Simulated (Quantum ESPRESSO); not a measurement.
# Energy-loss spectra of CdS (Hawleyite) at finite momentum, part 2 of 2

What would EELS show for CdS (Hawleyite) at finite q?

Quantum ESPRESSO 7.5; DFT, PBE, plane waves with norm-conserving potentials (PseudoDojo), scalar-relativistic, Liouville-Lanczos linear response at finite momentum transfer.

So far. Step 2 (Ground state): There is a gap, 1.15 eV on this mesh (points off the mesh can give less).

**4. Loss function, TDDFT (continued)**

|q| = 0.30 Å⁻¹. The momentum lies along (1.00, 0.00, 0.00); sum at mesh points, not converged in k. Loss function −Im 1/ε(q,E), q = 0.30 Å⁻¹ against energy loss; read off at these points:

```tsv
energy loss (eV)	loss function −Im 1/ε(q,E), q = 0.30 Å⁻¹
0.0	0
1.0	0.00186
2.0	0.00391
3.0	0.00641
4.0	0.00992
5.0	0.0163
6.0	0.0430
7.0	0.117
8.0	0.187
9.0	0.265
10.0	0.357
11.0	0.471
12.0	0.607
13.0	0.765
14.0	0.933
15.0	1.09
16.0	1.21
17.0	1.26
17.2	1.26
18.0	1.24
19.0	1.17
20.0	1.07
21.0	0.949
22.0	0.834
23.0	0.727
24.0	0.630
25.0	0.544
26.0	0.471
27.0	0.407
28.0	0.354
29.0	0.310
30.0	0.275
31.0	0.248
32.0	0.228
33.0	0.213
34.0	0.204
35.0	0.199
36.0	0.197
37.0	0.198
38.0	0.202
39.0	0.207
40.0	0.213
```

The loss function −Im 1/ε(q,E), q = 0.30 Å⁻¹ has its highest peak at 17.2 eV.

**5. Loss function, RPA**

At finite momentum transfer the loss function −Im 1/ε shows plasmons and single-particle transitions.

Input file eels.in:

```
&lr_input
  prefix = 'x'
  outdir = './tmp'
  restart = .false.
/
&lr_control
  calculator = 'lanczos'
  itermax = 300
  q1 = 0.19693
  q2 = 0.0
  q3 = 0.0
  approximation = 'RPA_with_CLFE'
  pseudo_hermitian = .true.
/
```

Input file spectrum.in:

```
&lr_input
  prefix = 'x'
  outdir = './tmp'
  eels = .true.
  itermax0 = 300
  itermax = 20000
  extrapolation = 'osc'
  epsil = 0.02205
  units = 1
  start = 0.0
  end = 40
  increment = 0.08
/
```

Command:

```console
$ mpirun -n 4 turbo_eels.x -nk 4 -in eels.in
$ turbo_spectrum.x -in spectrum.in
```

The program printed:

```text
[banner, memory and clock lines left out]

     IMPORTANT: XC functional enforced from input :
     Exchange-correlation= PBE
                           (   1   4   3   4   0   0   0)
     Any further DFT definition will be discarded

     G-vector sticks info

     I. Timrov, N. Vast, R. Gebauer, and S. Baroni,
     Electron energy loss and inelastic x-ray scattering cross sections
     from time-dependent density-functional perturbation theory
     Phys. Rev. B 88, 064301 (2013); ibid. 91, 139901 (2015).

     I. Timrov, N. Vast, R. Gebauer, and S. Baroni,
[...]
Lanczos iteration:    299
     alpha(00000299)=  0.000000
     beta (00000299)= 59.172536
     gamma(00000299)= 59.172536
     z1=       1  0.000000000000000E+00  0.000000000000000E+00

     Lanczos iteration:    300
     alpha(00000300)=  0.000000
     beta (00000300)= 55.046313
     gamma(00000300)= 55.046313
     z1=       1 -0.753365473352275E-02  0.222980324009103E-10
     End of Lanczos iterations

     Finished linear response calculation...

                                        0.00s GPU  (     150 calls)
                                        0.00s GPU  (    4200 calls)

     US routines

     EELS routines
                                        0.00s GPU  (     150 calls)
```

Elapsed: 6.1 min, on 4 MPI ranks of Arm Neoverse V2, shared host; peak memory 0.37 GiB.

Read-outs, printed or worked out from the files:

- f-sum rule violated by: 67.93 %
- centre of weight of the strongest loss peak in the window: 16.05 eV

|q| = 0.30 Å⁻¹. The momentum lies along (1.00, 0.00, 0.00); sum at mesh points, not converged in k. Table of loss function −Im 1/ε(q,E), q = 0.30 Å⁻¹ by energy loss; read off at these points:

energy loss (eV), loss function −Im 1/ε(q,E), q = 0.30 Å⁻¹ and a bar:
```
      0.0       0.00 
      2.0       0.01 
      4.0       0.03 #
      6.0       0.05 #
      8.0       0.10 ##
     10.0       0.20 ####
     12.0       0.47 #########
     14.0       1.14 ######################
     15.7       1.59 ##############################
     16.0       1.57 ##############################
     18.0       1.11 #####################
     20.0       0.79 ###############
     22.0       0.67 #############
     24.0       0.63 ############
     26.0       0.57 ###########
     28.0       0.43 ########
     30.0       0.29 ######
     32.0       0.21 ####
     34.0       0.18 ###
     36.0       0.17 ###
     38.0       0.19 ####
     40.0       0.22 ####
```

The centre of weight of the strongest loss peak goes from 17.7 to 16.1 eV, at about the same cost.

**6. What came out**

```yaml
centre_of_weight_of_the_strongest_loss_peak_in_the_window: 17.7 eV
centre_of_weight_of_the_strongest_loss_peak_in_the_window: 16.1 eV
```

The centre of weight of the loss peak moves in “loss function, RPA” (-9 %). At q = 0.30 Å⁻¹ the loss function has distinct maxima near 17.2 eV. Heights and fine structure depend on the k-mesh and the broadening typed, and on the length of the Lanczos chain. The window ends at 40 eV, and stronger loss can lie above it. Excitons are missing, and the PBE gap shifts the onset of loss.

[Machine, clock, banner and «Message from routine» lines are left out of the logs.]

[Logs are printed without paths, hosts, clocks, repeated set-up lines and the standing remarks that a program may print on its own settings, such as how far it seeks lower states.]

[Hosts, paths, dates, database ids (printed as entryN), source tags and the programs' standing remarks are cut or masked in the printed files.]
